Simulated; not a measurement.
## ZrO2 (P4_2/nmc): mode 17 Eg against volume, fitted and tested on a withheld row

System: ZrO2 (P4_2/nmc), 4 O and 2 Zr in the cell. From the study “Phonons of ZrO2 (P4_2/nmc) against volume”.

Method: DFT PBE, scalar-relativistic, plane waves, PAW; PAW set soft_1. Settings shared by all rows: cutoff 420 eV. These are harmonic frequencies at zero temperature: anharmonic shifts, linewidths and thermal expansion are left out. Only the zone centre was solved, so an instability at another wavevector cannot show here.

Without the LO-TO term; each mode is tracked from rest by its pattern, and modes that stay within 0.3 cm⁻¹ of each other stand once; shape and atoms are relaxed in each cell where symmetry leaves them free.

Computed values, one withheld:

```csv
volume (Å³/atom),mode 17 Eg (cm⁻¹)
10.391,676.25
10.622,665.64
10.853,654.30
11.084,642.55
11.315,630.58
11.431,624.53
11.546,618.49
11.777,?
12.008,594.38
12.239,582.45
```

**Question.** What mode 17 Eg should the row at volume = 11.777 Å³/atom hold? Fit a suitable law to the other rows.

**Law.** A mode obeys ln ω = const − γ ln V where its Grüneisen parameter γ is constant; over this range γ drifts, so a cubic in u = ln(V/11.431) is fitted. In symbols, ln ω = c0 + c1 u + c2 u² + c3 u³, with mode 17 Eg in cm⁻¹.

**Fit.** Least squares on 9 rows gives c0 = 6.43699, c1 = -0.95921, c2 = -1.073 and c3 = 2.4098.

```csv
volume (Å³/atom),ln ω,computed,fit,computed − fit
10.391,6.5166,676.25,676.298,-0.048
10.622,6.5007,665.64,665.583,0.057
10.853,6.4836,654.30,654.280,0.020
11.084,6.4654,642.55,642.565,-0.015
11.315,6.4466,630.58,630.592,-0.012
11.431,6.4370,624.53,624.524,0.006
11.546,6.4273,618.49,618.491,-0.001
12.008,6.3875,594.38,594.333,0.047
12.239,6.3672,582.45,582.448,0.002
```

At u = 0 the slope gives γ = −c1 = 0.959, and γ changes by −2 c2 = 2.15 per unit of ln V.

**Prediction.** At volume = 11.777 Å³/atom, the fit gives ln ω = 6.4075, so the law predicts 606.374 cm⁻¹. The computed value is 606.41 cm⁻¹, 0.036 above the prediction (under 0.1 % of it). The row lies between fitted rows, so this is an interpolation.

Measured cost of this study's runs, whether or not they are used above (PBE, ZrO2, 6 atoms, cutoff 420 eV), all on 4 threads of Arm Neoverse V1, shared host:

| run | k-mesh | runs | wall time |
| --- | --- | --- | --- |
| cell relaxation | 6×6×6 | 1 | 14 s |
| cell relaxation | 8×8×6 | 10 | 4.5 to 21 s each |
| DFPT phonons and Raman tensors | 8×8×6 | 1 | 5.1 min |
| DFPT phonons | 8×8×6 | 9 | 1.7 to 2.3 min each |

[Logs are printed without paths, hosts, clocks, repeated set-up lines and the standing remarks that a program may print on its own settings, such as how far it seeks lower states.]

[Hosts, paths, dates, database ids (printed as entryN), source tags and the programs' standing remarks are cut or masked in the printed files.]
